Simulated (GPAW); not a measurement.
Two runs on SrTiO3 (Tausonite).

```xyz
5
Lattice="3.9053 0.0000 0.0000 0.0000 3.9053 0.0000 0.0000 0.0000 3.9053" Properties=species:S:1:pos:R:3 pbc="T T T"
Sr    1.9526    1.9526    1.9526
Ti    0.0000    0.0000    0.0000
O     1.9526    0.0000    0.0000
O     0.0000    1.9526    0.0000
O     0.0000    0.0000    1.9526
```

The cell and positions come from the Crystallography Open Database and are kept as given unless a step says otherwise.

The first (GPAW, G0W0 on PBE, PAW, 4×4×4 mesh, 411 bands, screening to 210 eV, Godby-Needs plasmon pole) moved the gap on the mesh from 1.90 eV to 3.90 eV.

Q: What gap does the second give (GPAW, one-shot PBE0 on PBE, PAW, 4×4×4 mesh, static)?

4.98 eV, that is +1.09 eV from the first. A hybrid holds a fixed share of exchange, and no screening is computed.

The 4×4×4 mesh is coarse for this cell, which bears on the long-range parts of exchange and screening.

Wall times in the study that this comes from, which may hold more runs than are used here (GPAW, SrTiO3, 5 atoms, cutoff 600 eV), all on 4 MPI ranks of Arm Neoverse V1, shared host:

| run | level | k-mesh | bands | screening cutoff | frequencies | wall time |
| --- | --- | --- | --- | --- | --- | --- |
| SCF | PBE | 6×6×6 | – | – | – | 11 s |
| states at fixed density | PBE | 4×4×4 | 895 | – | – | 43 s |
| G0W0 | PBE | 4×4×4 | 411 | 210 eV | plasmon pole | 6.8 min |
| hybrid levels | PBE0 on PBE | 4×4×4 | – | – | – | 5 s |

Each time is that of one step. Some steps read the files of earlier runs, which need not all be listed here.

[Paths, hosts, dates, memory and timing lines, banners, echoed tables and standing remarks are left out of the program output.]

[Logs are printed without paths, hosts, clocks, repeated set-up lines and the standing remarks that a program may print on its own settings, such as how far it seeks lower states.]

[Runs of the session that timed out or met a known fault of the program may be left out.]

[Hosts, paths, dates, database ids (printed as entryN), source tags and the programs' standing remarks are cut or masked in the printed files.]
